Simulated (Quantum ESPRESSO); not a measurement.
**TlCl: band edges, effective masses and transport**

Wanted: the gap, valleys, effective masses and constant-relaxation-time transport of TlCl.

Method: DFT LDA, scalar-relativistic, plane waves, PseudoDojo norm-conserving pseudopotentials, in Quantum ESPRESSO 7.5.

### Step 1. Set-up

Symmetry: Fm-3m, No. 225, cubic system. Conventional cell: a = 6.439 Å, b = 6.439 Å, c = 6.439 Å, α = 90.00°, β = 90.00°, γ = 90.00°. Nearest to Tl lie 6 Cl at 3.22 Å. Cl has 6 Tl at 3.22 Å nearest. Farther neighbours and most contacts between anions are not listed.

### Step 2. A first look on a coarse mesh

A cheap first run: it tells metal from semiconductor and sets the mesh and the occupations of what follows.

File probe.in:

```
 &control
    calculation='scf',
    prefix='x',
    outdir='./tmp',
    pseudo_dir='./pseudo',
    tprnfor=.true.,
    tstress=.true.,
    verbosity='high',
 /
 &system
    ibrav=0,
    nat=2,
    ntyp=2,
    ecutwfc=62.0,
    occupations='smearing',
    smearing='gaussian',
    degauss=0.01,
 /
 &electrons
    conv_thr=1.0d-07,
    mixing_beta=0.7,
    electron_maxstep=100,
 /
ATOMIC_SPECIES
 Tl    204.3800  Tl.upf
 Cl     35.4500  Cl.upf
CELL_PARAMETERS angstrom
     0.000000000    3.219551000    3.219551000
     3.219551000    0.000000000    3.219551000
     3.219551000    3.219551000    0.000000000
ATOMIC_POSITIONS crystal
 Tl     0.000000000   0.000000000   0.000000000
 Cl     0.500000000   0.500000000   0.500000000
K_POINTS automatic
 6 6 6 0 0 0
```

The run is started by

```bash
> OMP_NUM_THREADS=1 mpirun -n 4 pw.x -nk 4 -in probe.in > probe.out
```

What it wrote:

```text
Program PWSCF v.7.5

     This program is part of the open-source Quantum ESPRESSO suite
     for quantum simulation of materials; please cite
         "P. Giannozzi et al., J. Phys.:Condens. Matter 21 395502 (2009);
         "P. Giannozzi et al., J. Phys.:Condens. Matter 29 465901 (2017);
         "P. Giannozzi et al., J. Chem. Phys. 152 154105 (2020);
     in publications or presentations arising from this work. More details at

     Message from routine setup:
     using ibrav=0 with symmetry is DISCOURAGED, use correct ibrav instead

     G-vector sticks info
     --------------------
     sticks:   dense  smooth     PW     G-vecs:    dense   smooth      PW
     Sum        1261    1261    367                29627    29627    4693

     Using Slab Decomposition

     bravais-lattice index     =            0
     lattice parameter (alat)  =       8.6042  a.u.
     unit-cell volume          =     450.4147 (a.u.)^3
     number of atoms/cell      =            2
     number of atomic types    =            2
     number of electrons       =        20.00
     number of Kohn-Sham states=           14
     kinetic-energy cutoff     =      62.0000  Ry
     charge density cutoff     =     248.0000  Ry
     scf convergence threshold =      1.0E-07
     mixing beta               =       0.7000
     number of iterations used =            8  plain     mixing
     Exchange-correlation= SLA  PW   NOGX NOGC
                           (   1   4   0   0   0   0   0)

     celldm(1)=   8.604174  celldm(2)=   0.000000  celldm(3)=   0.000000
     celldm(4)=   0.000000  celldm(5)=   0.000000  celldm(6)=   0.000000

     crystal axes: (cart. coord. in units of alat)
               a(1) = (   0.000000   0.707107   0.707107 )
               a(2) = (   0.707107   0.000000   0.707107 )
               a(3) = (   0.707107   0.707107   0.000000 )

     reciprocal axes: (cart. coord. in units 2 pi/alat)
               b(1) = ( -0.707107  0.707107  0.707107 )
               b(2) = (  0.707107 -0.707107  0.707107 )
               b(3) = (  0.707107  0.707107 -0.707107 )

     PseudoPot. # 1 for Tl read from file:
     ./pseudo/Tl.upf
     Pseudo is Norm-conserving + core correction, Zval = 13.0
     Using radial grid of 1936 points,  6 beta functions with:
                l(1) =   0
                l(2) =   0
                l(3) =   1
                l(4) =   1
                l(5) =   2
                l(6) =   2

     PseudoPot. # 2 for Cl read from file:
     ./pseudo/Cl.upf
     Pseudo is Norm-conserving + core correction, Zval =  7.0
     Using radial grid of 1016 points,  6 beta functions with:
                l(1) =   0
                l(2) =   0
                l(3) =   1
                l(4) =   1
                l(5) =   2
                l(6) =   2

     atomic species   valence    mass     pseudopotential
     Tl               13.00   204.38000     Tl( 1.00)
     Cl                7.00    35.45000     Cl( 1.00)

     48 Sym. Ops., with inversion, found

                                    s                        frac. trans.

      isym =  1     identity

 cryst.   s( 1) = (     1          0          0      )
                  (     0          1          0      )
                  (     0          0          1      )

 cart.    s( 1) = (  1.0000000 -0.0000000  0.0000000 )
                  ( -0.0000000  1.0000000  0.0000000 )
                  ( -0.0000000  0.0000000  1.0000000 )

      isym =  2     180 deg rotation - cart. axis [0,0,1]

 cryst.   s( 2) = (     0          1         -1      )
                  (     1          0         -1      )
                  (     0          0         -1      )

 cart.    s( 2) = ( -1.0000000  0.0000000  0.0000000 )
                  (  0.0000000 -1.0000000  0.0000000 )
                  (  0.0000000 -0.0000000  1.0000000 )

      isym =  3     180 deg rotation - cart. axis [0,1,0]

 cryst.   s( 3) = (     0         -1          1      )
                  (     0         -1          0      )
                  (     1         -1          0      )

 cart.    s( 3) = ( -1.0000000 -0.0000000 -0.0000000 )
                  (  0.0000000  1.0000000 -0.0000000 )
                  (  0.0000000  0.0000000 -1.0000000 )

      isym =  4     180 deg rotation - cart. axis [1,0,0]

 cryst.   s( 4) = (    -1          0          0      )
                  (    -1          0          1      )
                  (    -1          1          0      )

 cart.    s( 4) = (  1.0000000  0.0000000 -0.0000000 )
                  ( -0.0000000 -1.0000000 -0.0000000 )
                  ( -0.0000000 -0.0000000 -1.0000000 )

      isym =  5     180 deg rotation - cart. axis [1,1,0]

 cryst.   s( 5) = (    -1          0          1      )
[...]
cart.    s( 5) = ( -0.0000000  1.0000000 -0.0000000 )
[...]
isym =  6     180 deg rotation - cart. axis [1,-1,0]

 cryst.   s( 6) = (     0         -1          0      )
[...]
cart.    s( 6) = (  0.0000000 -1.0000000 -0.0000000 )
[...]
isym =  7      90 deg rotation - cart. axis [0,0,-1]

 cryst.   s( 7) = (     0          1          0      )
[...]
cart.    s( 7) = (  0.0000000  1.0000000  0.0000000 )
[...]
isym =  8      90 deg rotation - cart. axis [0,0,1]

 cryst.   s( 8) = (     1          0         -1      )
[...]
cart.    s( 8) = ( -0.0000000 -1.0000000  0.0000000 )
[...]
isym =  9     180 deg rotation - cart. axis [1,0,1]

 cryst.   s( 9) = (    -1          1          0      )
[...]
cart.    s( 9) = (  0.0000000  0.0000000  1.0000000 )
[...]
isym = 10     180 deg rotation - cart. axis [-1,0,1]

 cryst.   s(10) = (     0          0         -1      )
[...]
cart.    s(10) = ( -0.0000000  0.0000000 -1.0000000 )
[...]
isym = 11      90 deg rotation - cart. axis [0,1,0]

 cryst.   s(11) = (     0          0          1      )
[...]
cart.    s(11) = ( -0.0000000 -0.0000000  1.0000000 )
[...]
isym = 12      90 deg rotation - cart. axis [0,-1,0]

 cryst.   s(12) = (     1         -1          0      )
[...]
cart.    s(12) = (  0.0000000 -0.0000000 -1.0000000 )
[...]
isym = 13     180 deg rotation - cart. axis [0,1,1]

 cryst.   s(13) = (     1          0          0      )
[...]
cart.    s(13) = ( -1.0000000  0.0000000 -0.0000000 )
[...]
k = 0.2357 0.0000-0.0000 (  3703 PWs)   bands (ev):

   -10.1429  -6.1778  -6.1690  -6.1575  -6.1575  -6.1493  -0.9270   1.6167
     1.6167   2.3840   8.0221   9.7411   9.7411  11.0866

     occupation numbers
     1.0000   1.0000   1.0000   1.0000   1.0000   1.0000   1.0000   1.0000
     1.0000   1.0000   0.0000   0.0000   0.0000   0.0000

          k = 0.3536 0.1179-0.1179 (  3715 PWs)   bands (ev):

   -10.0802  -6.1790  -6.1678  -6.1649  -6.1404  -6.1315  -1.1659   1.5925
     1.6223   2.6580   7.0636   8.7838   9.1477  11.3846

     occupation numbers
     1.0000   1.0000   1.0000   1.0000   1.0000   1.0000   1.0000   1.0000
     1.0000   1.0000   0.0000   0.0000   0.0000   0.0000

          k =-0.2357-0.4714 0.4714 (  3704 PWs)   bands (ev):

   -10.0257  -6.1830  -6.1775  -6.1631  -6.1232  -6.1226  -1.3707   1.5243
     1.7197   2.9498   6.4354   8.2581   8.4823  12.3989

     occupation numbers
     1.0000   1.0000   1.0000   1.0000   1.0000   1.0000   1.0000   1.0000
     1.0000   1.0000   0.0000   0.0000   0.0000   0.0000

          k =-0.1179-0.3536 0.3536 (  3724 PWs)   bands (ev):

   -10.0353  -6.1900  -6.1764  -6.1642  -6.1354  -6.1179  -1.3620   1.3741
     1.8790   3.1327   6.3509   8.2857   8.4495  13.0554

     occupation numbers
     1.0000   1.0000   1.0000   1.0000   1.0000   1.0000   1.0000   1.0000
     1.0000   1.0000   0.0000   0.0000   0.0000   0.0000

          k = 0.0000-0.2357 0.2357 (  3711 PWs)   bands (ev):

[...]
occupation numbers
[...]
k = 0.4714 0.0000-0.0000 (  3711 PWs)   bands (ev):

[...]
occupation numbers
[...]
k =-0.1179-0.5893 0.5893 (  3706 PWs)   bands (ev):

[...]
occupation numbers
[...]
k =-0.0000-0.4714 0.4714 (  3717 PWs)   bands (ev):

[...]
occupation numbers
[...]
k =-0.7071 0.0000 0.0000 (  3692 PWs)   bands (ev):

   -10.0469  -6.1976  -6.1308  -6.1121  -6.1121  -6.0380  -0.1369   0.4433
[...]
occupation numbers
     1.0000   1.0000   1.0000   1.0000   1.0000   1.0000   1.0000   1.0000
[...]
k =-0.2357-0.4714 0.7071 (  3714 PWs)   bands (ev):

   -10.0423  -6.1741  -6.1683  -6.1492  -6.1285  -6.1058  -1.1058   1.1921
[...]
occupation numbers
     1.0000   1.0000   1.0000   1.0000   1.0000   1.0000   1.0000   1.0000
     1.0000   1.0000   0.0000   0.0000   0.0000   0.0000

          k =-0.1179-0.3536 0.5893 (  3718 PWs)   bands (ev):

   -10.0234  -6.1748  -6.1577  -6.1560  -6.1193  -6.0884  -1.0437   1.0600
     1.2825   2.7185   7.1020   8.3679   8.5272  13.1212

     occupation numbers
     1.0000   1.0000   1.0000   1.0000   1.0000   1.0000   1.0000   1.0000
     1.0000   1.0000   0.0000   0.0000   0.0000   0.0000

          k =-0.7071 0.2357 0.0000 (  3730 PWs)   bands (ev):

   -10.0306  -6.1779  -6.1542  -6.1353  -6.1121  -6.0566  -0.6202   0.6401
     1.0438   2.2772   8.1850   8.3354   8.5889  11.7618

     occupation numbers
     1.0000   1.0000   1.0000   1.0000   1.0000   1.0000   1.0000   1.0000
     1.0000   1.0000   0.0000   0.0000   0.0000   0.0000

     the Fermi energy is     4.7177 ev

!    total energy              =    -154.27452665 Ry
     estimated scf accuracy    <          1.6E-09 Ry
     smearing contrib. (-TS)   =      -0.00000000 Ry
     internal energy E=F+TS    =    -154.27452665 Ry

     The total energy is F=E-TS. E is the sum of the following terms:
     one-electron contribution =     -41.38131786 Ry
     hartree contribution      =      32.25746463 Ry
     xc contribution           =     -46.71069909 Ry
     ewald contribution        =     -98.43997434 Ry

     convergence has been achieved in   7 iterations

     Forces acting on atoms (cartesian axes, Ry/au):

     atom    1 type  1   force =    -0.00000000   -0.00000000    0.00000000
     atom    2 type  2   force =     0.00000000   -0.00000000   -0.00000000
     The non-local contrib.  to forces
     atom    1 type  1   force =     0.00000000    0.00000000   -0.00000000
     atom    2 type  2   force =    -0.00000000   -0.00000000    0.00000000
     The ionic contribution  to forces
     atom    1 type  1   force =    -0.00000000   -0.00000000   -0.00000000
     atom    2 type  2   force =    -0.00000000    0.00000000   -0.00000000
     The local contribution  to forces
     atom    1 type  1   force =     0.00000000    0.00000000    0.00000000
     atom    2 type  2   force =     0.00000000    0.00000000    0.00000000
     The core correction contribution to forces
     atom    1 type  1   force =     0.00000000    0.00000000    0.00000000
     atom    2 type  2   force =     0.00000000    0.00000000    0.00000000
     The Hubbard contrib.    to forces
     atom    1 type  1   force =     0.00000000    0.00000000    0.00000000
     atom    2 type  2   force =     0.00000000    0.00000000    0.00000000
     The SCF correction term to forces
     atom    1 type  1   force =     0.00000000   -0.00000000   -0.00000000
     atom    2 type  2   force =     0.00000000    0.00000000    0.00000000

     Total force =     0.000000     Total SCF correction =     0.000000

     Computing stress (Cartesian axis) and pressure

          total   stress  (Ry/bohr**3)                   (kbar)     P=      -25.83
  -0.00017559   0.00000000   0.00000000          -25.83        0.00        0.00
   0.00000000  -0.00017559   0.00000000            0.00      -25.83        0.00
   0.00000000   0.00000000  -0.00017559            0.00        0.00      -25.83

     kinetic stress (kbar)  16056.39     -0.00      0.00
                               -0.00  16056.39      0.00
                                0.00      0.00  16056.39

     local   stress (kbar)  -2024.23     -0.00     -0.00
                               -0.00  -2024.23     -0.00
                               -0.00     -0.00  -2024.23

     nonloc. stress (kbar)  -3779.40     -0.00      0.00
                               -0.00  -3779.40      0.00
                                0.00      0.00  -3779.40

     hartree stress (kbar)   3511.75      0.00      0.00
                                0.00   3511.75      0.00
                                0.00      0.00   3511.75

     exc-cor stress (kbar)   5951.50      0.00      0.00
                                0.00   5951.50      0.00
                                0.00      0.00   5951.50

     corecor stress (kbar)  -9025.05     -0.00     -0.00
                               -0.00  -9025.05     -0.00
                               -0.00     -0.00  -9025.05

     ewald   stress (kbar) -10716.81      0.00      0.00
                                0.00 -10716.81      0.00
                                0.00      0.00 -10716.81

     hubbard stress (kbar)      0.00      0.00      0.00
                                0.00      0.00      0.00
                                0.00      0.00      0.00

     DFT-D   stress (kbar)      0.00      0.00      0.00
[...]
XDM     stress (kbar)      0.00      0.00      0.00
[...]
dft-nl  stress (kbar)      0.00      0.00      0.00
                                0.00      0.00      0.00
                                0.00      0.00      0.00

     TS-vdW  stress (kbar)      0.00      0.00      0.00
                                0.00      0.00      0.00
                                0.00      0.00      0.00

     MDB     stress (kbar)      0.00      0.00      0.00
                                0.00      0.00      0.00
                                0.00      0.00      0.00

     3D-RISM stress (kbar)      0.00      0.00      0.00
                                0.00      0.00      0.00
                                0.00      0.00      0.00

     Writing all to output data dir ./tmp/x.save/ :
     XML data file, charge density, pseudopotentials, collected wavefunctions

   JOB DONE.
```

It took 3.4 s on 4 MPI ranks of Arm Neoverse V2, shared host; peak memory 0.08 GiB; 13 s of CPU time.

This step gave:

- free energy: -2099.0119 eV
- energy per atom: -1049.5059 eV
- volume per atom: 33.37 Å³
- pressure: -2.583 GPa
- gap on the ground-state mesh: 2.176 eV

The cell starts stretched (-2.6 GPa), and the mesh shows a gap of 2.18 eV.

(Continued in part 2 of 5.)

[Launcher and loader lines and one remark on files are left out of these logs.]

[Logs are printed without paths, hosts, clocks, repeated set-up lines and the standing remarks that a program may print on its own settings, such as how far it seeks lower states.]

[Hosts, paths, dates, database ids (printed as entryN), source tags and the programs' standing remarks are cut or masked in the printed files.]
